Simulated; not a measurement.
# Charge state 0 of V_Ge in ThGeO4 (I4_1/amd)

One charge state (0) of a vacancy in ThGeO4 (I4_1/amd), run in a cell of 48 host atoms with 1 Ge taken out.

Calculated with an electronic-structure code; plane-wave PAW DFT, PBEsol and r2SCAN; relaxation and single points of a defect supercell.

### Step 1. Starting point

The cell holds 47 atoms: 8 Th, 7 Ge and 32 O. Cell: a = 9.748 Å, b = 9.748 Å, c = 10.235 Å, α = 58.3°, β = 58.3°, γ = 63.3°. It derives from ThGeO4 (space group I4_1/amd). Nearest the centre at fractional (0.500, 0.500, 0.500): O29 at 1.76 Å, O33 at 1.76 Å, O46 at 1.76 Å, O18 at 1.76 Å, Th2 at 3.27 Å, Th4 at 3.27 Å, O20 at 3.62 Å, O25 at 3.62 Å.

The host's dielectric constants go in as inputs: (3.93, 3.93, 4.27) for the electrons alone, (14.55, 14.55, 13.71) with the ions, from a response run on this crystal (DFPT, PBEsol) at that run's own cell.

The cell's shortest repeat is 9.7 Å.

The total moment is held at 2 μB.

### Step 2. Relaxing the atoms, PBEsol

Random displacements of about 0.05 Å break the site symmetry at the start, so that the relaxation can reach a distorted minimum if there is one. Forces are taken at the zone centre alone. The moment is locked at 2 μB to get this spin state; other moments, where tried, are runs of their own.

q0_M2.relax/input.yaml

```yaml
crystal:
  lattice:
    - [0.0, 7.23753662, 6.53044721]
    - [7.23753662, 0.0, 6.53044721]
    - [7.23753662, 7.23753662, 0.0]
  atoms:
    - { symbol: Th, position: [0.0, 0.0, 0.5] }
    - { symbol: Th, position: [0.25, 0.25, 0.75] }
    - { symbol: Th, position: [0.5, 0.5, 0.0] }
    - { symbol: Th, position: [0.75, 0.75, 0.25] }
    - { symbol: Th, position: [0.125, 0.625, 0.375] }
    - { symbol: Th, position: [0.375, 0.875, 0.625] }
    - { symbol: Th, position: [0.625, 0.125, 0.875] }
    - { symbol: Th, position: [0.875, 0.375, 0.125] }
    - { symbol: Ge, position: [0.125, 0.625, 0.875] }
    - { symbol: Ge, position: [0.375, 0.875, 0.125] }
    - { symbol: Ge, position: [0.625, 0.125, 0.375] }
    - { symbol: Ge, position: [0.875, 0.375, 0.625] }
    - { symbol: Ge, position: [0.0, 0.0, 0.0] }
    - { symbol: Ge, position: [0.25, 0.25, 0.25] }
    - { symbol: Ge, position: [0.75, 0.75, 0.75] }
    - { symbol: O, position: [0.00179468, 0.81917169, 0.18082831] }
    - { symbol: O, position: [0.25179468, 0.06917169, 0.43082831] }
    - { symbol: O, position: [0.50179468, 0.31917169, 0.68082831] }
    - { symbol: O, position: [0.75179468, 0.56917169, 0.93082831] }
    - { symbol: O, position: [0.12679468, 0.44417169, 0.87320532] }
    - { symbol: O, position: [0.37679468, 0.69417169, 0.12320532] }
    - { symbol: O, position: [0.62679468, 0.94417169, 0.37320532] }
    - { symbol: O, position: [0.87679468, 0.19417169, 0.62320532] }
    - { symbol: O, position: [0.19417169, 0.87679468, 0.30582831] }
    - { symbol: O, position: [0.44417169, 0.12679468, 0.55582831] }
    - { symbol: O, position: [0.69417169, 0.37679468, 0.80582831] }
    - { symbol: O, position: [0.94417169, 0.62679468, 0.05582831] }
    - { symbol: O, position: [0.06917169, 0.25179468, 0.24820532] }
    - { symbol: O, position: [0.31917169, 0.50179468, 0.49820532] }
    - { symbol: O, position: [0.56917169, 0.75179468, 0.74820532] }
    - { symbol: O, position: [0.81917169, 0.00179468, 0.99820532] }
    - { symbol: O, position: [0.24820532, 0.43082831, 0.25179468] }
    - { symbol: O, position: [0.49820532, 0.68082831, 0.50179468] }
    - { symbol: O, position: [0.74820532, 0.93082831, 0.75179468] }
    - { symbol: O, position: [0.99820532, 0.18082831, 0.00179468] }
    - { symbol: O, position: [0.12320532, 0.80582831, 0.69417169] }
    - { symbol: O, position: [0.37320532, 0.05582831, 0.94417169] }
    - { symbol: O, position: [0.62320532, 0.30582831, 0.19417169] }
    - { symbol: O, position: [0.87320532, 0.55582831, 0.44417169] }
    - { symbol: O, position: [0.05582831, 0.37320532, 0.62679468] }
    - { symbol: O, position: [0.30582831, 0.62320532, 0.87679468] }
    - { symbol: O, position: [0.55582831, 0.87320532, 0.12679468] }
    - { symbol: O, position: [0.80582831, 0.12320532, 0.37679468] }
    - { symbol: O, position: [0.18082831, 0.99820532, 0.81917169] }
    - { symbol: O, position: [0.43082831, 0.24820532, 0.06917169] }
    - { symbol: O, position: [0.68082831, 0.49820532, 0.31917169] }
    - { symbol: O, position: [0.93082831, 0.74820532, 0.56917169] }
  host:
    repeats: [1, 1, 1]
    atoms:
      - { symbol: Th, position: [0.0, 0.0, 0.5] }
      - { symbol: Th, position: [0.25, 0.25, 0.75] }
      # ... 46 more atoms of the perfect host
basis:
  ecutwfc: 420
  xc_grid: 2
hamiltonian:
  xc: pbesol
kpoints:
  mp_grid: { grid: [1, 1, 1] }
magnetization:
  spin_polarized: true
  initial_magnetization: 2
  spin_locking: { lock_magnetization: hard }
scf:
  occupations: { method: fixed }
  max_iter: 60
output:
  forces: true
  charged_corrections:
    epsilon: [3.93, 3.93, 4.27]
    static_epsilon: [14.55, 14.55, 13.71]
    defect_position: [0.5, 0.5, 0.5]
relax:
  f_tol: 0.02
  max_steps: 80
  random_displacement: { amplitude: 0.05, seed: 1971 }
checkpoint:
  write: "../q0_M2.relax.run"
  compress: false
  write_wavefunctions: true
  write_every: 100000
```

Run with:

```bash
$ dft run input.yaml --threads 4 --pin off --max-ram 7536MiB --backend cpu --events-out ev --progress --plain --runs-dir out
```

Numbers of over 12 decimals in the logs are rounded to 6 here.

What it wrote:

```text
[... repeated set-up lines and file paths are left out, and long positions are rounded to six places ...]
Engine: dft, aarch64-unknown-linux-gnu
Pseudopotentials: kind: paw
Pseudopotential: Th, paw, valence charge 12, recommended cutoff 420 eV (normal), Th.paw
Pseudopotential: Ge, paw, valence charge 14, recommended cutoff 420 eV (normal), Ge.paw
Pseudopotential: O, paw, valence charge 6, recommended cutoff 420 eV (normal), O.paw
Functional definition: PBEsol
  exchange = pbesol_x
  correlation = pbesol_c
Crystal: 47 atoms, lattice volume = 684.155 Å³
Basis set: ecut = 420 eV, 13357 PW (Γ), exchange–correlation on 144×144×144 points (8 copies of the dense FFT grid, shifted against one another)
Bands: 241, of which v1, the nominal top of the filled ones, is band 193 counted from 1 (192 counted from 0)
Symmetry: 1 space group operations
k-points: 1
Non-local potential: Th, projectors of the file, l = 0: 3, l = 1: 2, l = 2: 2, l = 3: 3
Non-local potential: Ge, projectors of the file, l = 0: 2, l = 1: 2, l = 2: 3, l = 3: 1
Non-local potential: O, projectors of the file, l = 0: 2, l = 1: 2, l = 2: 1
PAW form: soft (Blöchl's): semilocal exchange-correlation on the pseudo side does not see the compensation charge
PAW frozen core: Th, regenerated for the run's functional, and the local potential with it (the file was generated under x = pbe(κ = 0.804, μ = 0.219515), c = pbe(β = 0.066725))
PAW frozen core: Ge, regenerated for the run's functional, and the local potential with it (the file was generated under x = pbe(κ = 0.804, μ = 0.219515), c = pbe(β = 0.066725))
PAW frozen core: O, regenerated for the run's functional, and the local potential with it (the file was generated under x = pbe(κ = 0.804, μ = 0.219515), c = pbe(β = 0.066725))
PAW one-centre angular grid: Th, 590 points (default); XC on 64 Gauss nodes
PAW one-centre angular grid: Ge, 590 points (default); XC on 64 Gauss nodes
PAW one-centre angular grid: O, 110 points (default); XC on 64 Gauss nodes
Initial density: superposition of atomic densities (chi_scale 0.1, normalization cell, long waves kept (reshape's long-wave potential 0.16 eV rms))
Starting moments: Σ|m| = 2 μB on 47 of 47 sites
Initial wavefunctions: pseudopotential atomic-orbital guess
Functional: x = pbesol(κ = 0.804, μ = 0.123457), c = pbesol(β = 0.046)
SCF iter   1: F=—  HF=-152223.316886 eV  |F-HF|=—  |Δ(HF+E_count)|=         —  Δρ=4.74e-2 (↑3.60e-2 ↓4.74e-2)  dr2=6.68e1  dr2_m=7.88e-1  M=2.000 μB ∫|m|=2.126 μB  β_m=0.30  ethr=3.10e-3  ⟨swp⟩=4.0  Hψ=1494  notcnv=0  defer=76
preconditioner: auto → Resta (q_TF=auto, 2.480 Å⁻¹)  ε∞=4.5  [insulator: Δε(μ)=0.031 eV  Ē_g=14.529 eV  n_scr=164 (ndim 8)  ℏωp=27.3 eV  f_vac=0.002  ε∞_Penn≈4.5]
spin=Collinear: Resta preconditioning applied to the charge; magnetization (m = ρ↑ − ρ↓) channel mixes plain (no charge-response kernel on spin).
SCF iter   2: F=—  HF=-152216.457326 eV  |F-HF|=—  |Δ(HF+E_count)|=    6.86e0  Δρ=3.96e-2 (↑2.94e-2 ↓3.96e-2)  dr2=4.19e1  dr2_m=8.88e-1  M=2.000 μB ∫|m|=2.162 μB  β_m=0.34  ethr=3.10e-3  ⟨swp⟩=3.0  Hψ=894  notcnv=0  defer=88
SCF iter   3: F=—  HF=-152216.789142 eV  |F-HF|=—  |Δ(HF+E_count)|=   3.32e-1  Δρ=4.97e-2 (↑2.82e-2 ↓4.97e-2)  dr2=5.75e1  dr2_m=1.48e0  M=2.000 μB ∫|m|=2.205 μB  β_m=0.28  ethr=3.10e-3  ⟨swp⟩=3.0  Hψ=832  notcnv=0  defer=92
SCF iter   4: F=—  HF=-152213.091944 eV  |F-HF|=—  |Δ(HF+E_count)|=    3.70e0  Δρ=3.66e-2 (↑2.31e-2 ↓3.66e-2)  dr2=3.10e1  dr2_m=1.01e0  M=2.000 μB ∫|m|=2.183 μB  β_m=0.30  ethr=3.10e-3  ⟨swp⟩=2.5  Hψ=631  notcnv=0  defer=91
SCF iter   5: F=—  HF=-152211.386243 eV  |F-HF|=—  |Δ(HF+E_count)|=    1.71e0  Δρ=2.16e-2 (↑1.51e-2 ↓2.16e-2)  dr2=1.01e1  dr2_m=3.96e-1  M=2.000 μB ∫|m|=2.303 μB  β_m=0.30  ethr=3.10e-3  ⟨swp⟩=2.0  Hψ=590  notcnv=0  defer=91
SCF iter   6: F=—  HF=-152211.559488 eV  |F-HF|=—  |Δ(HF+E_count)|=   1.73e-1  Δρ=3.29e-2 (↑1.81e-2 ↓3.29e-2)  dr2=2.72e1  dr2_m=6.91e-1  M=2.000 μB ∫|m|=2.203 μB  β_m=0.24  ethr=2.61e-3  ⟨swp⟩=2.5  Hψ=421  notcnv=0  defer=91  recentre
SCF iter   7: F=—  HF=-152211.047627 eV  |F-HF|=—  |Δ(HF+E_count)|=   5.12e-1  Δρ=1.85e-2 (↑1.16e-2 ↓1.85e-2)  dr2=7.27e0  dr2_m=3.14e-1  M=2.000 μB ∫|m|=2.375 μB  β_m=0.32  ethr=2.61e-3  ⟨swp⟩=2.0  Hψ=545  notcnv=0  defer=91
SCF iter   8: F=—  HF=-152210.838125 eV  |F-HF|=—  |Δ(HF+E_count)|=   2.10e-1  Δρ=8.89e-3 (↑7.91e-3 ↓8.89e-3)  dr2=1.39e0  dr2_m=1.45e-1  M=2.000 μB ∫|m|=2.596 μB  β_m=0.52  ethr=1.88e-3  ⟨swp⟩=2.0  Hψ=398  notcnv=0  defer=92
SCF iter   9: F=—  HF=-152210.968798 eV  |F-HF|=—  |Δ(HF+E_count)|=   1.31e-1  Δρ=1.55e-2 (↑1.28e-2 ↓1.55e-2)  dr2=5.80e0  dr2_m=1.34e-1  M=2.000 μB ∫|m|=2.422 μB  β_m=0.49  ethr=3.59e-4  ⟨swp⟩=3.0  Hψ=649  notcnv=0  defer=92  recentre
SCF iter  10: F=—  HF=-152210.944622 eV  |F-HF|=—  |Δ(HF+E_count)|=   2.42e-2  Δρ=9.15e-3 (↑7.60e-3 ↓9.15e-3)  dr2=2.23e0  dr2_m=9.96e-2  M=2.000 μB ∫|m|=2.665 μB  β_m=0.44  ethr=3.59e-4  ⟨swp⟩=2.0  Hψ=553  notcnv=0  defer=91
SCF iter  11: F=—  HF=-152210.911355 eV  |F-HF|=—  |Δ(HF+E_count)|=   3.33e-2  Δρ=5.24e-3 (↑4.37e-3 ↓5.24e-3)  dr2=6.37e-2  dr2_m=1.18e-1  M=2.000 μB ∫|m|=2.919 μB  β_m=0.72  ethr=3.59e-4  ⟨swp⟩=2.0  Hψ=413  notcnv=0  defer=92
SCF iter  12: F=—  HF=-152210.991524 eV  |F-HF|=—  |Δ(HF+E_count)|=   8.02e-2  Δρ=6.24e-3 (↑2.71e-3 ↓6.24e-3)  dr2=2.77e-1  dr2_m=1.05e-1  M=2.000 μB ∫|m|=3.062 μB  β_m=0.72  ethr=1.65e-5  ⟨swp⟩=3.0  Hψ=663  notcnv=0  defer=92
SCF iter  13: F=—  HF=-152211.045459 eV  |F-HF|=—  |Δ(HF+E_count)|=   5.39e-2  Δρ=4.09e-3 (↑1.99e-3 ↓4.09e-3)  dr2=2.04e-1  dr2_m=2.89e-2  M=2.000 μB ∫|m|=3.076 μB  β_m=0.71  ethr=1.65e-5  ⟨swp⟩=3.0  Hψ=681  notcnv=0  defer=92
SCF iter  14: F=—  HF=-152211.062133 eV  |F-HF|=—  |Δ(HF+E_count)|=   1.67e-2  Δρ=3.51e-3 (↑3.51e-3 ↓3.39e-3)  dr2=2.66e-1  dr2_m=2.26e-2  M=2.000 μB ∫|m|=3.078 μB  β_m=0.57  ethr=1.65e-5  ⟨swp⟩=3.0  Hψ=844  notcnv=0  defer=92
SCF iter  15: F=—  HF=-152211.043403 eV  |F-HF|=—  |Δ(HF+E_count)|=   1.87e-2  Δρ=1.70e-3 (↑9.50e-4 ↓1.70e-3)  dr2=1.30e-2  dr2_m=7.56e-3  M=2.000 μB ∫|m|=3.087 μB  β_m=0.76  ethr=1.65e-5  ⟨swp⟩=3.0  Hψ=658  notcnv=0  defer=92
SCF iter  16: F=—  HF=-152211.054422 eV  |F-HF|=—  |Δ(HF+E_count)|=   1.10e-2  Δρ=3.14e-3 (↑3.14e-3 ↓2.04e-3)  dr2=2.04e-1  dr2_m=1.40e-2  M=2.000 μB ∫|m|=3.073 μB  β_m=0.28  ethr=3.37e-6  ⟨swp⟩=3.0  Hψ=669  notcnv=0  defer=92  recentre
SCF iter  17: F=—  HF=-152211.046468 eV  |F-HF|=—  |Δ(HF+E_count)|=   7.95e-3  Δρ=1.06e-3 (↑7.87e-4 ↓1.06e-3)  dr2=4.81e-3  dr2_m=3.96e-3  M=2.000 μB ∫|m|=3.088 μB  β_m=0.62  ethr=3.37e-6  ⟨swp⟩=3.0  Hψ=657  notcnv=0  defer=92
[...]
SCF iter   4: F=—  HF=-152212.551454 eV  |F-HF|=—  |Δ(HF+E_count)|=   5.14e-5  Δρ=3.46e-4 (↑1.03e-4 ↓3.46e-4)  dr2=1.50e-3  dr2_m=1.70e-4  M=2.000 μB ∫|m|=2.810 μB  β_m=0.17  ethr=9.94e-8  ⟨swp⟩=2.0  Hψ=593  notcnv=0  defer=85  recentre
SCF iter   5: F=—  HF=-152212.551393 eV  |F-HF|=—  |Δ(HF+E_count)|=   6.12e-5  Δρ=7.63e-5 (↑6.29e-5 ↓7.63e-5)  dr2=3.35e-5  dr2_m=1.65e-5  M=2.000 μB ∫|m|=2.809 μB  β_m=0.24  ethr=9.94e-8  ⟨swp⟩=2.0  Hψ=478  notcnv=0  defer=85
SCF iter   6: F=—  HF=-152212.552421 eV  |F-HF|=—  |Δ(HF+E_count)|=   1.03e-3  Δρ=2.79e-5 (↑2.41e-5 ↓2.79e-5)  dr2=7.57e-6  dr2_m=2.37e-6  M=2.000 μB ∫|m|=2.810 μB  β_m=0.27  ethr=8.68e-9  ⟨swp⟩=2.0  Hψ=688  notcnv=0  defer=85
SCF iter   7: F=—  HF=-152212.552422 eV  |F-HF|=—  |Δ(HF+E_count)|=   4.22e-7  Δρ=1.98e-5 (↑1.98e-5 ↓1.67e-5)  dr2=2.12e-6  dr2_m=1.34e-6  M=2.000 μB ∫|m|=2.810 μB  β_m=0.44  ethr=1.96e-9  ⟨swp⟩=2.0  Hψ=544  notcnv=0  defer=85
SCF iter   8: F=—  HF=-152212.552423 eV  |F-HF|=—  |Δ(HF+E_count)|=   9.18e-7  Δρ=1.63e-5 (↑1.05e-5 ↓1.63e-5)  dr2=2.14e-6  dr2_m=7.85e-7  M=2.000 μB ∫|m|=2.809 μB  β_m=0.43  ethr=5.49e-10  ⟨swp⟩=2.0  Hψ=691  notcnv=0  defer=85
SCF iter   9: F=—  HF=-152212.552423 eV  |F-HF|=—  |Δ(HF+E_count)|=   3.08e-7  Δρ=9.94e-6 (↑8.36e-6 ↓9.94e-6)  dr2=2.40e-7  dr2_m=4.49e-7  M=2.000 μB ∫|m|=2.809 μB  β_m=0.72  ethr=5.49e-10  ⟨swp⟩=2.0  Hψ=679  notcnv=0  defer=85
SCF iter  10: F=—  HF=-152212.552423 eV  |F-HF|=—  |Δ(HF+E_count)|=   4.51e-7  Δρ=7.09e-6 (↑6.63e-6 ↓7.09e-6)  dr2=3.91e-7  dr2_m=2.09e-7  M=2.000 μB ∫|m|=2.809 μB  β_m=0.84  ethr=2.59e-11  ⟨swp⟩=4.5  Hψ=1447  notcnv=0
SCF iter  11: F=—  HF=-152212.552424 eV  |F-HF|=—  |Δ(HF+E_count)|=   4.26e-7  Δρ=1.04e-5 (↑7.80e-6 ↓1.04e-5)  dr2=2.21e-6  dr2_m=1.04e-7  M=2.000 μB ∫|m|=2.809 μB  β_m=0.64  ethr=6.22e-11  ⟨swp⟩=2.5  Hψ=744  notcnv=0  defer=85  recentre
SCF iter  12: F=—  HF=-152212.552424 eV  |F-HF|=—  |Δ(HF+E_count)|=   1.31e-7  Δρ=5.57e-6 (↑4.23e-6 ↓5.57e-6)  dr2=6.63e-7  dr2_m=5.36e-8  M=2.000 μB ∫|m|=2.808 μB  β_m=0.55  ethr=6.22e-11  ⟨swp⟩=2.5  Hψ=728  notcnv=0  defer=85
SCF iter  13: F=—  HF=-152212.552424 eV  |F-HF|=—  |Δ(HF+E_count)|=   6.96e-8  Δρ=1.42e-5 (↑2.48e-6 ↓1.42e-5)  dr2=2.48e-6  dr2_m=2.79e-7  M=2.000 μB ∫|m|=2.808 μB  β_m=0.37  ethr=6.22e-11  ⟨swp⟩=2.0  Hψ=672  notcnv=0  defer=85  recentre
iter 14 did not close the SCF: its close was put off for a magnetic moment that had not settled (scf_convergence_deferred on its scf_iter line)
SCF iter  14: F=-152212.552424 eV  HF=-152212.552424 eV  |F-HF|=2.86e-8  |Δ(HF+E_count)|=   9.39e-8  Δρ=2.44e-6 (↑1.69e-6 ↓2.44e-6)  dr2=6.15e-8  dr2_m=1.67e-8  M=2.000 μB ∫|m|=2.808 μB  β_m=0.61  ethr=2.59e-11  ⟨swp⟩=2.0  Hψ=1317  notcnv=0
iter 15 did not close the SCF: its close was put off for a magnetic moment that had not settled (scf_convergence_deferred on its scf_iter line)
SCF iter  15: F=-152212.552424 eV  HF=-152212.552424 eV  |F-HF|=5.10e-8  |Δ(HF+E_count)|=   2.14e-8  Δρ=2.07e-6 (↑2.07e-6 ↓1.28e-6)  dr2=6.63e-8  dr2_m=6.89e-9  M=2.000 μB ∫|m|=2.808 μB  β_m=0.62  ethr=1.59e-11  ⟨swp⟩=1.5  Hψ=1174  notcnv=0
SCF iter  16: F=-152212.552424 eV  HF=-152212.552424 eV  |F-HF|=3.49e-10  |Δ(HF+E_count)|=   4.83e-9  Δρ=6.24e-7 (↑4.29e-7 ↓6.24e-7)  dr2=2.25e-9  dr2_m=1.28e-9  M=2.000 μB ∫|m|=2.808 μB  ethr=1.59e-11  ⟨swp⟩=1.5  Hψ=1158  notcnv=0
SCF 12 converged in 16 iterations: F = -152212.552424 eV  dr2 = 2.25e-9
relax step  12: F+E_penalty+E_count = -152212.55242356 eV  Δ(F+E_penalty+E_count) = -2.126e-4 eV  max|allowed force component| = 1.218e-2 eV/Å  Δτ_max = 0.0035 Å  (16 SCF iters, accepted)
NSCF: frozen V_eff on 1 k-points
the band table was solved once a step of the walk had ended and its energy, with any forces and stress, was formed, with the checks that follow a solve (2304 applications of the Hamiltonian). They found nothing against the state; [...]
SCF converged after 16 iterations
Stability checked in part: among states of this total moment the steps that led to this state did not find it unstable. No probe was made; neither looks for a lower state of another moment (fixed_total_moment; see scf.lower_state_search)
Magnetization: 2.0000 μB (194.0000 up, 192.0000 down)
Absolute magnetization: 2.8473 μB (∫|ρ↑−ρ↓|, with the PAW one-centre terms)
Spin contamination: 0.4558 ħ² per cell (⟨S²⟩ above its minimum at these occupations)
Per-site moments (μB) at R_I (Å): [(-0.000343687, 0.961362), (0.021337, 0.939923), (-0.000340844, 0.961484), [... 44 left out ...]
Free energy (F): -152212.552424 eV
Harris-Foulkes:  -152212.552424 eV  (|F-HF|=3.49e-10)
Internal energy: -152212.552424 eV  (E = F + TS)
E sigma→0 (E₀):  -152212.552424 eV
Fermi energy:    7.203769 (↑ 7.203769, ↓ 7.168809) eV
--- Per-component energies (eV) ---
  E_band       = -1597.637008
  E_kinetic    = 8192.135561
  E_local      = -35023.017677  (includes V_loc(G=0)·N_el)
  E_nonlocal   = 5808.872493
  E_hartree    = 14034.202916
  E_xc         = -5945.041982
  E_vxc        = -4867.596632  (∫ρ·V_xc dr)
  E_paw        = -113754.506719  (= ΣΔE_a)
  E_vpaw       = -3776.514427  (= ΣTr[D̂ρ^β])
  E_aug_tail   = 0.078515  (compensation charges beyond the density's cutoff)
  E_ewald      = -25533.928926
  E_core_change = 8.653395  (= ΣΔE_core)
  E_smearing   = -0.000000  (= −TS)
  E_closure    = 0.000000  (closes the sum)
  Σ components = -152212.552424   (vs F -152212.552424, Δ=0.00e0)
--- Forces (eV/Å), atoms counted from 1 ---
  atom   1  Th    -0.00334386     0.00026525     0.00156996
  atom   2  Th     0.01082778     0.00611901     0.00373715
  [... 1 atom left out ...]
  atom   4  Th     0.00375328     0.00432657     0.00851272
  [... 13 atoms left out ...]
  atom  18  O      0.00020311    -0.00160542    -0.00471696
  [... 1 atom left out ...]
  atom  20  O     -0.00506500    -0.00096980    -0.00280398
  [... 4 atoms left out ...]
  atom  25  O      0.00146956    -0.00155867    -0.00403293
  [... 3 atoms left out ...]
  atom  29  O     -0.00080766    -0.00200866    -0.00080683
  [... 3 atoms left out ...]
  atom  33  O     -0.00491793     0.00109501    -0.00172466
  [... 5 atoms left out ...]
  atom  39  O     -0.00203176    -0.00116977    -0.00034966
  [... 2 atoms left out ...]
  atom  42  O     -0.00233954     0.00208338     0.00201531
  [... 3 atoms left out ...]
  atom  46  O     -0.00027336    -0.00169987    -0.00419968
  [... 1 atom left out ...]
  max |Σ_I F_I| component: 2.60e-5 eV/Å
--- Band table (eV) ---
  k-point 0 ↑: bands = ["-29.2010", "-29.1868", "-29.1736", "-29.1643", [... 233 left out ...] "13.3957", "13.4202", "13.4335", "13.4347"]
  k-point 0 ↓: bands = ["-29.1964", "-29.1871", "-29.1521", "-29.1475", [... 233 left out ...] "13.4117", "13.4223", "13.4413", "13.4435"]
--- Relaxed structure (12 steps of the walk, 9 accepted, 0 SCFs on fresh bases) ---
  F+E_penalty+E_count = -152212.55242356 eV   max|allowed force component| = 1.218e-2 eV/Å
  atoms:
    - { symbol: Th, position: [0.000721, -0.000753, 0.499247] }
    - { symbol: Th, position: [0.253254, 0.251465, 0.746448] }
    [... 1 atom left out ...]
    - { symbol: Th, position: [0.744162, 0.743041, 0.255499] }
    [... 13 atoms left out ...]
    - { symbol: O, position: [0.487093, 0.303470, 0.693670] }
    [... 1 atom left out ...]
    - { symbol: O, position: [0.123158, 0.442952, 0.876785] }
    [... 4 atoms left out ...]
    - { symbol: O, position: [0.444803, 0.121386, 0.555165] }
    [... 3 atoms left out ...]
    - { symbol: O, position: [0.305968, 0.484366, 0.512894] }
    [... 3 atoms left out ...]
    - { symbol: O, position: [0.506085, 0.696136, 0.493555] }
    [... 5 atoms left out ...]
    - { symbol: O, position: [0.876390, 0.556336, 0.442358] }
    [... 2 atoms left out ...]
    - { symbol: O, position: [0.557320, 0.875304, 0.123340] }
    [... 3 atoms left out ...]
    - { symbol: O, position: [0.696750, 0.504963, 0.303158] }
    [... 1 atom left out ...]
```

Elapsed: 5.4 min, on 4 threads of Arm Neoverse V1, shared host; peak memory 1.4 GiB; 21 min of CPU time.

(Part 1 of 3 ends here.)

[Logs are printed without paths, hosts, clocks, repeated set-up lines and the standing remarks that a program may print on its own settings, such as how far it seeks lower states.]

[Hosts, paths, dates, database ids (printed as entryN), source tags and the programs' standing remarks are cut or masked in the printed files.]

[A defect's name tells the site on which it was built; relaxed atoms can leave that site.]

[For some hosts the program warned that the k-mesh of the response run may be too coarse for force constants and the static dielectric constant; such warnings are not shown here.]
